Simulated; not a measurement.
# Collinear magnetic orders of hypothetical GdSn2Au2

A self-consistent run ends on one state, which hangs on the start. Several orders of hypothetical GdSn2Au2 are therefore started and their energies compared.

Main program and level: unnamed code; PBE with U = 4.8 eV on Gd f; plane-wave spin-polarised DFT, collinear, default PAW files, relaxation of atoms and cell.

**1. The starting structure**

Symmetry: I4/mmm, No. 139, tetragonal system. Conventional cell: a = 4.505 Å, b = 4.505 Å, c = 10.529 Å, α = 90.00°, β = 90.00°, γ = 90.00°. Nearest to Gd lie 8 Sn at 3.42 Å and 8 Au at 3.46 Å. Nearest to Sn lie 1 Sn at 2.47 Å and 4 Au at 2.65 Å and 4 Gd at 3.42 Å. Nearest to Au lie 4 Sn at 2.65 Å and 4 Au at 3.19 Å and 4 Gd at 3.46 Å. invented: CeGe2Au2 (I4/mmm) with Gd for Ce, Sn for Ge. Farther neighbours are not listed.

**2. A first, coarse relaxation**

Lattice and positions are set free, within the symmetry that the program keeps.

Input file input.yaml:

```yaml
crystal:
  lattice:
    - [-2.252454, 2.252454, 5.264623]
    - [2.252454, -2.252454, 5.264623]
    - [2.252454, 2.252454, -5.264623]
  atoms:
    - { symbol: Gd, position: [0.0, 0.0, 0.0], spin: 7.0 }
    - { symbol: Sn, position: [0.61751769, 0.61751769, 0.0] }
    - { symbol: Sn, position: [0.38248231, 0.38248231, 0.0] }
    - { symbol: Au, position: [0.75, 0.25, 0.5] }
    - { symbol: Au, position: [0.25, 0.75, 0.5] }
magnetization:
  spin_polarized: true
kpoints:
  mp_grid: { grid: [8, 8, 8] }
hamiltonian:
  xc: pbe
  hubbard: { sites: [{ species: Gd, l: f, u_eff: 4.8 }] }
scf:
  occupations: { method: fermi_dirac, width: 0.1 }
  lower_state_search: "off"
relax:
  adjacent_minimum: "off"
  f_tol: 0.05
  max_steps: 40
  cell: { stress_tol: 0.5 }
```

Run with:

```
$ dft run input.yaml --threads 2 --pin off --max-ram 5120MiB --backend cpu --events-out ev --progress --plain --runs-dir out
```

Numbers of over 12 decimals in the logs are rounded to 6 here.

Output:

```text
Gd: projections on atomic orbitals take those of the free atom [Kr 4d10] 4f7 5s2 5p6 5d1 6s2, of charge +0.00 (hamiltonian.pseudopotentials.projection_atoms); the dataset's partial waves leave at most 2.5e-4 of an orbital's norm unspanned inside its sphere
Sn: projections on atomic orbitals take those of the free atom [Kr] 4d10 5s2 5p2, of charge +0.00 (hamiltonian.pseudopotentials.projection_atoms); the dataset's partial waves leave at most 5.0e-6 of an orbital's norm unspanned inside its sphere
Au: projections on atomic orbitals take those of the free atom [Kr 4d10 4f14] 5s2 5p6 5d10 6s1, of charge +0.00 (hamiltonian.pseudopotentials.projection_atoms); the dataset's partial waves leave at most 9.9e-5 of an orbital's norm unspanned inside its sphere
Engine: dft, aarch64-unknown-linux-gnu
Pseudopotentials: kind: paw
Pseudopotential: Gd, paw, valence charge 18, recommended cutoff 420 eV (normal), Gd.paw
Pseudopotential: Sn, paw, valence charge 14, recommended cutoff 420 eV (normal), Sn.paw
Pseudopotential: Au, paw, valence charge 19, recommended cutoff 420 eV (normal), Au.paw
Functional definition: PBE
  parameter kappa = 0.804
  parameter beta = 0.066725
  exchange = pbe_x(kappa = kappa, mu = beta*pi^2/3)
  correlation = pbe_c(beta = beta)
Crystal: 5 atoms, lattice volume = 106.841 Å³
Basis set: ecut = 420 eV, 2105 PW (Γ), exchange–correlation on 90×90×90 points (8 copies of the dense FFT grid, shifted against one another)
Bands: 55, of which v1, the nominal top of the filled ones, is band 42 counted from 1 (41 counted from 0)
Symmetry: 16 space group operations
Space group: I4/mmm (ITA 139), of the structure as read, at distance tolerance 4.7e-5 Å
Magnetic group: BNS 139.531 (UNI 1191), of the structure as read, at distance tolerance 4.7e-5 Å
k-points: 59 of 512
Non-local potential: Gd, projectors of the file, l = 0: 3, l = 1: 2, l = 2: 2, l = 3: 3
Non-local potential: Sn, projectors of the file, l = 0: 2, l = 1: 2, l = 2: 2, l = 3: 2
Non-local potential: Au, projectors of the file, l = 0: 3, l = 1: 2, l = 2: 2, l = 3: 1
PAW form: soft (Blöchl's): semilocal exchange-correlation on the pseudo side does not see the compensation charge
PAW one-centre angular grid: Gd, 590 points (default); XC on 64 Gauss nodes
PAW one-centre angular grid: Sn, 590 points (default); XC on 64 Gauss nodes
PAW one-centre angular grid: Au, 590 points (default); XC on 64 Gauss nodes
Initial density: superposition of atomic densities (chi_scale 0.1, normalization cell, long waves kept (reshape's long-wave potential 0.01 eV rms))
Starting moments: Σ|m| = 7 μB on 1 of 5 sites
Initial wavefunctions: pseudopotential atomic-orbital guess
Functional: x = pbe(κ = 0.804, μ = 0.219515), c = pbe(β = 0.066725)
SCF iter   1: F=—  HF=-47725.576377 eV  |F-HF|=—  |Δ(HF+E_count)|=         —  Δρ=5.01e-1 (↑2.39e-1 ↓5.01e-1)  dr2=1.03e3  dr2_m=2.43e1  M=1.988 μB ∫|m|=2.199 μB  β_m=0.30  ethr=3.10e-3  ⟨swp⟩=6.5  Hψ=24550  notcnv=0  defer=2
preconditioner: auto → Kerker (q_TF=auto, 2.621 Å⁻¹)  [metal: Δε(μ)=0.003 eV  Ē_g=14.635 eV  σ=0.100 eV  W_gap=0.01  n_scr=32 (ndim 8)  ℏωp=29.2 eV  f_vac=0.000  D(μ)=8.77/eV (n_scr^D=102)]
spin=Collinear: Kerker preconditioning applied to the charge; magnetization (m = ρ↑ − ρ↓) channel mixes plain (no charge-response kernel on spin).
SCF iter   2: F=—  HF=-47770.005830 eV  |F-HF|=—  |Δ(HF+E_count)|=    4.44e1  Δρ=4.80e-1 (↑4.80e-1 ↓2.81e-1)  dr2=6.29e2  dr2_m=1.13e1  M=1.284 μB ∫|m|=1.329 μB  β_m=0.30  ethr=3.10e-3  ⟨swp⟩=11.1  Hψ=25647  notcnv=0  defer=304
SCF iter   3: F=—  HF=-47676.938604 eV  |F-HF|=—  |Δ(HF+E_count)|=    9.31e1  Δρ=2.51e-1 (↑1.73e-1 ↓2.51e-1)  dr2=6.49e0  dr2_m=4.37e1  M=7.166 μB ∫|m|=7.368 μB  β_m=1.00  ethr=3.10e-3  ⟨swp⟩=5.0  Hψ=18977  notcnv=0  defer=239
[...]
SCF 1 converged in 18 iterations: F = -47680.411856 eV  dr2 = 7.22e-8
[...]
relax step   1: F+E_penalty+E_count = -47680.41185594 eV  Δ(F+E_penalty+E_count) = +0.000e0 eV  max|allowed force component| = 1.876e0 eV/Å  Δτ_max = 0.0000 Å  P = +14.760 GPa  Ω = 106.841 Å³  (18 SCF iters, dr2 threshold 1.00e-7 eV, accepted)
[...]
relax step   2: F+E_penalty+E_count = -47681.13499269 eV  Δ(F+E_penalty+E_count) = -7.231e-1 eV  max|allowed force component| = 1.977e-1 eV/Å  Δτ_max = 0.0680 Å  P = +2.299 GPa  Ω = 119.227 Å³  energy of the carried Pulay correction = -5.851e-3 eV  (9 SCF iters, dr2 threshold 5.00e-7 eV, accepted)
[...]
relax step   4: F+E_penalty+E_count = -47681.16002660 eV  Δ(F+E_penalty+E_count) = -2.890e-3 eV  max|allowed force component| = 1.532e-2 eV/Å  Δτ_max = 0.0017 Å  P = -0.015 GPa  Ω = 122.274 Å³  energy of the carried Pulay correction = -7.194e-3 eV  (7 SCF iters, dr2 threshold 5.00e-7 eV, accepted)
[...]
relax step   5: F+E_penalty+E_count = -47681.16749160 eV  Δ(F+E_penalty+E_count) = -7.465e-3 eV  max|allowed force component| = 1.739e-2 eV/Å  Δτ_max = 0.0000 Å  P = +0.002 GPa  Ω = 122.274 Å³  stress off target by 4.24e-1 GPa  SCF on the basis re-selected at this cell (its energy is not comparable with the rows above)  (6 SCF iters)
basis re-selected at this cell: Δ(F+E_penalty+E_count) = -7.465e-3 eV, ΔP = +0.017 GPa vs the last step (what re-selecting the basis moved, of the pressure what is left beyond the Pulay correction that the steps carried, after the strain that the cell walked since its last selection, with what the two solves' SCF thresholds leave and, on support functions, any second-order correction that the steps lacked; it is no m [...]
SCF converged after 6 iterations
Magnetization: 7.1500 μB (45.5750 up, 38.4250 down)
Absolute magnetization: 7.3548 μB (∫|ρ↑−ρ↓|, with the PAW one-centre terms)
Spin contamination: 0.0552 ħ² per cell (⟨S²⟩ above its minimum at these occupations)
Per-site moments (μB) at R_I (Å): [(7.168228, 1.475821), (-0.017376, 1.128708), (-0.017376, 1.128708), (-0.014355, 1.128708), (-0.014355, 1.128708)]
Free energy (F): -47681.167492 eV
Harris-Foulkes:  -47681.167492 eV  (|F-HF|=7.35e-9)
Internal energy: -47681.116137 eV  (E = F + TS)
E sigma→0 (E₀):  -47681.141814 eV
Entropy (-TS):   -0.051354 eV (-10.271 meV/atom)
Fermi energy:    14.245154 eV
--- Per-component energies (eV) ---
  E_band       = -797.425491
  E_kinetic    = 1985.422571
  E_local      = -8507.726714  (includes V_loc(G=0)·N_el)
  E_nonlocal   = 367.940443
  E_hartree    = 3956.014575
  E_xc         = -1454.150980
  E_vxc        = -995.756341  (∫ρ·V_xc dr)
  E_hubbard    = 0.068833  (on-site DFT+U / exact-exchange correction)
  E_vhub       = -16.722145  (the Hubbard potential's part of the band-sum identity)
  E_paw        = -34138.268601  (= ΣΔE_a)
  E_vpaw       = -1542.615191  (= ΣTr[D̂ρ^β])
  E_aug_tail   = 0.002841  (compensation charges beyond the density's cutoff)
  E_ewald      = -9890.419105
  E_smearing   = -0.051354  (= −TS)
  E_closure    = 0.000000  (closes the sum)
  Σ components = -47681.167492   (vs F -47681.167492, Δ=0.00e0)
--- Forces (eV/Å), atoms counted from 1 ---
  atom   1  Gd     0.00000000     0.00000000    -0.00000000
  atom   2  Sn     0.00000000    -0.00000000     0.01739339
  atom   3  Sn     0.00000000    -0.00000000    -0.01739339
  atom   4  Au    -0.00000000    -0.00000000     0.00000000
  atom   5  Au     0.00000000     0.00000000     0.00000000
  max |Σ_I F_I| component: 8.67e-18 eV/Å
--- Stress (GPa, compression-positive) ---
       -0.209004       0.000000       0.000000
        0.000000      -0.209004       0.000000
        0.000000       0.000000       0.424082
  P = ⅓ Tr σ = 0.0020 GPa (0.020 kbar)
Occupation matrices written to <dir>
--- Relaxed structure (4 steps of the walk, 4 accepted, 1 SCFs on fresh bases) ---
  F+E_penalty+E_count = -47681.16749160 eV   max|allowed force component| = 1.739e-2 eV/Å   (the final SCF, on the basis selected at the relaxed cell)
  cell:  # Å, volume = 122.2738 Å³
    - [-2.335035, 2.335035, 5.606432]
    - [2.335035, -2.335035, 5.606432]
    - [2.335035, 2.335035, -5.606432]
  atoms:
    - { symbol: Gd, position: [-1.6063404626289353e-19, -1.6063404626289339e-19, 0] }
    - { symbol: Sn, position: [0.622785, 0.622785, 0] }
    - { symbol: Sn, position: [0.377215, 0.377215, 0] }
    - { symbol: Au, position: [0.75, 0.250000, 0.5] }
    - { symbol: Au, position: [0.250000, 0.75, 0.5] }
```

Wall time 1.9 min (2 threads of Arm Neoverse V2, shared host); peak memory 1.1 GiB.

Relaxation path:

```csv
step,energy less that of the first step (eV),largest force component (eV/Å),pressure (GPa),volume (Å³)
1,0.0000,1.8762,14.76,106.84
2,-0.7231,0.1977,2.30,119.23
3,-0.7453,0.0789,0.24,121.94
4,-0.7482,0.0153,-0.02,122.27
5*,-0.7556,0.0174,0.00,122.27
```

Relaxation steps marked * repeat the geometry before them on a plane-wave basis chosen anew for their cell, so energy and pressure can jump there.

The run keeps the 16 symmetry operations that it works with, so distortions that break them were not tested.

```csv
"conventional cell, symmetrised",before,after,change
a (Å),4.505,4.670,+3.7 %
b (Å),4.505,4.670,+3.7 %
c (Å),10.529,11.213,+6.5 %
volume (Å³/atom),21.37,24.45,+14.4 %
```

The atoms that moved most (Å, as changes of fractional coordinates times the final cell):

```csv
atom,dx,dy,dz,length
Sn3,0.000,0.000,-0.059,0.059
Sn2,0.000,0.000,0.059,0.059
```

The relaxed structure:

```cif
data_structure
_symmetry_space_group_name_H-M 'P 1'
_symmetry_Int_Tables_number 1
_cell_length_a 6.5067
_cell_length_b 6.5067
_cell_length_c 6.5067
_cell_angle_alpha 137.939
_cell_angle_beta 137.939
_cell_angle_gamma 60.997
_cell_volume 122.27
loop_
_atom_site_label
_atom_site_type_symbol
_atom_site_fract_x
_atom_site_fract_y
_atom_site_fract_z
_atom_site_occupancy
Gd1 Gd 0.00000 0.00000 0.00000 1
Sn2 Sn 0.62279 0.62279 0.00000 1
Sn3 Sn 0.37721 0.37721 0.00000 1
Au4 Au 0.75000 0.25000 0.50000 1
Au5 Au 0.25000 0.75000 0.50000 1
```

The relaxation ends with a largest force component of 0.017 eV/Å and a pressure of 0.00 GPa.

**3. Relaxation**

This relaxation starts from the cell in which the run before ended, with a plane-wave basis chosen for that cell.

input.yaml, the sections that differ from step 2:

```yaml
crystal:
  lattice:
    - [-2.33503545, 2.33503545, 5.60643167]
    - [2.33503545, -2.33503545, 5.60643167]
    - [2.33503545, 2.33503545, -5.60643167]
  atoms:
    - { symbol: Gd, position: [0.0, 0.0, 0.0], spin: 7.0 }
    - { symbol: Sn, position: [0.62278502, 0.62278502, 0.0] }
    - { symbol: Sn, position: [0.37721498, 0.37721498, 0.0] }
    - { symbol: Au, position: [0.75, 0.25, 0.5] }
    - { symbol: Au, position: [0.25, 0.75, 0.5] }
kpoints:
  mp_grid: { grid: [12, 12, 12] }
relax:
  adjacent_minimum: "off"
  f_tol: 0.01
  max_steps: 60
  cell: {}
# magnetization, hamiltonian, scf: as in step 2
```

Output:

```text
[...]
Crystal: 5 atoms, lattice volume = 122.274 Å³
Basis set: ecut = 420 eV, 2371 PW (Γ), exchange–correlation on 90×90×90 points (8 copies of the dense FFT grid, shifted against one another)
Bands: 55, of which v1, the nominal top of the filled ones, is band 42 counted from 1 (41 counted from 0)
Symmetry: 16 space group operations
[...]
k-points: 163 of 1728
[...]
Starting moments: Σ|m| = 7 μB on 1 of 5 sites
[...]
SCF iter   1: F=—  HF=-47730.952153 eV  |F-HF|=—  |Δ(HF+E_count)|=         —  Δρ=4.74e-1 (↑2.35e-1 ↓4.74e-1)  dr2=1.18e3  dr2_m=2.35e1  M=2.726 μB ∫|m|=2.947 μB  β_m=0.30  ethr=3.10e-3  ⟨swp⟩=6.3  Hψ=66177  notcnv=0  defer=1
[...]
SCF iter  15: F=-47681.168090 eV  HF=-47681.168090 eV  |F-HF|=1.41e-8  |Δ(HF+E_count)|=   5.43e-8  Δρ=1.77e-6 (↑1.56e-6 ↓1.77e-6)  dr2=1.98e-8  dr2_m=2.09e-10  M=7.141 μB ∫|m|=7.358 μB  ethr=1.19e-10  ⟨swp⟩=4.8  Hψ=60634  notcnv=0
SCF 1 converged in 15 iterations: F = -47681.168090 eV  dr2 = 1.98e-8
[...]
relax step   1: F+E_penalty+E_count = -47681.16809019 eV  Δ(F+E_penalty+E_count) = +0.000e0 eV  max|allowed force component| = 8.773e-3 eV/Å  Δτ_max = 0.0000 Å  P = -0.012 GPa  Ω = 122.274 Å³  (15 SCF iters, dr2 threshold 1.00e-7 eV, accepted)
[...]
relax step   2: F+E_penalty+E_count = -47681.17268334 eV  Δ(F+E_penalty+E_count) = -4.593e-3 eV  max|allowed force component| = 8.149e-2 eV/Å  Δτ_max = 0.0061 Å  P = +0.060 GPa  Ω = 122.034 Å³  energy of the carried Pulay correction = +8.026e-5 eV  (6 SCF iters, dr2 threshold 5.00e-7 eV, accepted)
[...]
relax step   4: F+E_penalty+E_count = -47681.17765029 eV  Δ(F+E_penalty+E_count) = -4.967e-3 eV  max|allowed force component| = 2.722e-2 eV/Å  Δτ_max = 0.0199 Å  P = -0.115 GPa  Ω = 121.929 Å³  energy of the carried Pulay correction = +1.054e-4 eV  (12 SCF iters, accepted)
[...]
relax step   6: F+E_penalty+E_count = -47681.17793846 eV  Δ(F+E_penalty+E_count) = +7.553e-5 eV  max|allowed force component| = 1.979e-3 eV/Å  Δτ_max = 0.0000 Å  P = -0.006 GPa  Ω = 121.673 Å³  stress off target by 1.31e-2 GPa  SCF on the basis re-selected at this cell (its energy is not comparable with the rows above)  (7 SCF iters)
basis re-selected at this cell: Δ(F+E_penalty+E_count) = +7.553e-5 eV, ΔP = -0.001 GPa vs the last step (what re-selecting the basis moved, of the pressure what is left beyond the Pulay correction that the steps carried, after the strain that the cell walked since its last selection, with what the two solves' SCF thresholds leave and, on support functions, any second-order correction that the steps lacked; it is no m [...]
SCF converged after 7 iterations
Magnetization: 7.1384 μB (45.5692 up, 38.4308 down)
Absolute magnetization: 7.3645 μB (∫|ρ↑−ρ↓|, with the PAW one-centre terms)
[...]
Per-site moments (μB) at R_I (Å): [(7.164265, 1.457308), (-0.019167, 1.131402), (-0.019167, 1.131402), (-0.015815, 1.131402), (-0.015815, 1.131402)]
Free energy (F): -47681.177938 eV
[...]
Internal energy: -47681.131783 eV  (E = F + TS)
E sigma→0 (E₀):  -47681.154861 eV
Entropy (-TS):   -0.046156 eV (-9.231 meV/atom)
Fermi energy:    14.324702 eV
[...]
--- Forces (eV/Å), atoms counted from 1 ---
  atom   1  Gd    -0.00000000     0.00000000     0.00000000
  atom   2  Sn     0.00000000     0.00000000    -0.00197881
  atom   3  Sn     0.00000000     0.00000000     0.00197881
  atom   4  Au    -0.00000000     0.00000000     0.00000000
  atom   5  Au     0.00000000     0.00000000     0.00000000
  max |Σ_I F_I| component: 1.39e-17 eV/Å
--- Stress (GPa, compression-positive) ---
       -0.013120       0.000000       0.000000
        0.000000      -0.013120       0.000000
       -0.000000       0.000000       0.008784
  P = ⅓ Tr σ = -0.0058 GPa (-0.058 kbar)
Occupation matrices written to <dir>
--- Relaxed structure (5 steps of the walk, 4 accepted, 1 SCFs on fresh bases) ---
[...]
cell:  # Å, volume = 121.6726 Å³
    - [-2.299182, 2.299182, 5.754215]
    - [2.299182, -2.299182, 5.754215]
    - [2.299182, 2.299182, -5.754215]
  atoms:
    - { symbol: Gd, position: [0, 0, 0] }
    - { symbol: Sn, position: [0.620047, 0.620047, 0] }
    - { symbol: Sn, position: [0.379953, 0.379953, 0] }
    - { symbol: Au, position: [0.750000, 0.250000, 0.500000] }
    - { symbol: Au, position: [0.250000, 0.750000, 0.500000] }
```

It took 6 min on 2 threads; peak memory 2.1 GiB.

Relaxation path:

```csv
step,energy less that of the first step (eV),largest force component (eV/Å),pressure (GPa),volume (Å³)
1,0.0000,0.0088,-0.01,122.27
2,-0.0046,0.0815,0.06,122.03
3,-0.0033,0.2497,0.04,121.11
4,-0.0096,0.0272,-0.12,121.93
5,-0.0099,0.0016,0.00,121.67
6*,-0.0098,0.0020,-0.01,121.67
```

Relaxation steps marked * repeat the geometry before them on a plane-wave basis chosen anew for their cell, so energy and pressure can jump there. Relaxation step 3 was tried and not accepted.

Forces are held to the 16 operations that the run works with; a distortion that breaks them can't arise in this run.

```csv
"conventional cell, symmetrised",before,after,change
a (Å),4.670,4.598,-1.5 %
b (Å),4.670,4.598,-1.5 %
c (Å),11.213,11.508,+2.6 %
volume (Å³/atom),24.45,24.33,-0.5 %
```

The atoms that moved most (Å, as changes of fractional coordinates times the final cell):

```csv
atom,dx,dy,dz,length
Sn3,0.000,0.000,0.032,0.032
Sn2,0.000,0.000,-0.032,0.032
```

Final coordinates:

```xyz
5
Lattice="-2.2992 2.2992 5.7542 2.2992 -2.2992 5.7542 2.2992 2.2992 -5.7542" Properties=species:S:1:pos:R:3 pbc="T T T"
Gd    0.0000    0.0000    0.0000
Sn    0.0000    0.0000    7.1358
Sn    0.0000    0.0000    4.3727
Au    0.0000    2.2992    2.8771
Au    2.2992    0.0000    2.8771
```

The relaxation ends with a largest force component of 0.0020 eV/Å and a pressure of -0.01 GPa.

**4. Run 1 (ferro +)**

The first start has every moment pointing the same way.

input.yaml, the sections that differ from step 3:

```yaml
crystal:
  lattice:
    - [-2.2991817, 2.2991817, 5.7542147]
    - [2.2991817, -2.2991817, 5.7542147]
    - [2.2991817, 2.2991817, -5.7542147]
  atoms:
    - { symbol: Gd, position: [0.0, 0.0, 0.0], spin: 7.0 }
    - { symbol: Sn, position: [0.62004712, 0.62004712, 0.0] }
    - { symbol: Sn, position: [0.37995288, 0.37995288, 0.0] }
    - { symbol: Au, position: [0.75, 0.25, 0.5] }
    - { symbol: Au, position: [0.25, 0.75, 0.5] }
checkpoint:
  write: ground.run
  compress: false
  write_wavefunctions: false
  write_every: 100000
# magnetization, kpoints, hamiltonian, scf: as in step 3
# relax: removed
```

Output:

```text
basis.fft_grid_basis auto: the FFT boxes are laid along the combinations [[1, 0, 1], [0, 1, 1], [0, 0, 1]] of the cell's own vectors, 4.598, 4.598 and 6.609 Å long. The dense box has 32×32×45 points. Along the cell's own vectors, as sized, it would have 45×45×45, 1.98 times as many. Of the 16 symmetry operations that the crystal satisfies within crystal.symmetry.tolerance (time reversal apart; of a slab, those that k [...]
[...]
Crystal: 5 atoms, lattice volume = 121.673 Å³
Basis set: ecut = 420 eV, 2379 PW (Γ), FFT grids on a1+a3, a2+a3, a3
Bands: 55, of which v1, the nominal top of the filled ones, is band 42 counted from 1 (41 counted from 0)
Symmetry: 16 space group operations
[...]
k-points: 163 of 1728
[...]
Starting moments: Σ|m| = 7 μB on 1 of 5 sites
[...]
SCF iter   1: F=—  HF=-47734.548428 eV  |F-HF|=—  |Δ(HF+E_count)|=         —  Δρ=4.78e-1 (↑2.41e-1 ↓4.78e-1)  dr2=1.26e3  dr2_m=2.33e1  M=2.881 μB ∫|m|=3.027 μB  β_m=0.30  ethr=3.10e-3  ⟨swp⟩=6.4  Hψ=66416  notcnv=0  defer=3
[...]
SCF iter  15: F=-47681.177943 eV  HF=-47681.177943 eV  |F-HF|=9.20e-9  |Δ(HF+E_count)|=   1.63e-8  Δρ=1.86e-6 (↑1.43e-6 ↓1.86e-6)  dr2=1.97e-8  dr2_m=2.29e-10  M=7.138 μB ∫|m|=7.364 μB  ethr=1.19e-10  ⟨swp⟩=9.1  Hψ=75086  notcnv=0
SCF 1 converged in 15 iterations: F = -47681.177943 eV  dr2 = 1.97e-8
[...]
SCF converged after 15 iterations
Magnetization: 7.1384 μB (45.5692 up, 38.4308 down)
Absolute magnetization: 7.3645 μB (∫|ρ↑−ρ↓|, with the PAW one-centre terms)
[...]
Per-site moments (μB) at R_I (Å): [(7.164247, 1.457308), (-0.019165, 1.131402), (-0.019165, 1.131402), (-0.015814, 1.131402), (-0.015814, 1.131402)]
Free energy (F): -47681.177943 eV
[...]
Internal energy: -47681.131788 eV  (E = F + TS)
E sigma→0 (E₀):  -47681.154866 eV
Entropy (-TS):   -0.046155 eV (-9.231 meV/atom)
Fermi energy:    14.324695 eV
[...]
Occupation matrices written to <dir>
```

Run time: 1.7 min. Hardware: 2 threads; peak memory 1.8 GiB.

The column dr2 measures how far the density is from self-consistency, as an energy; F and HF (Harris–Foulkes) agree once it is small.

Site moment by atom:

```csv
atom,site moment (μB)
Gd1,7.16
Sn2,-0.02
Sn3,-0.02
Au4,-0.02
Au5,-0.02
```

The run ends ferromagnetic, with moments up to 7.16 μB.

[end of part 1 of 2]

[Logs and program files are shortened in this print: banners, set-up blocks, solver, clock and traceback lines can be left out without a mark of their own.]

[Logs are printed without paths, hosts, clocks, repeated set-up lines and the standing remarks that a program may print on its own settings, such as how far it seeks lower states.]

[Hosts, paths, dates, database ids (printed as entryN), source tags and the programs' standing remarks are cut or masked in the printed files.]

[Where a cell is said to come from a database of computed structures, the database is the Materials Project.]
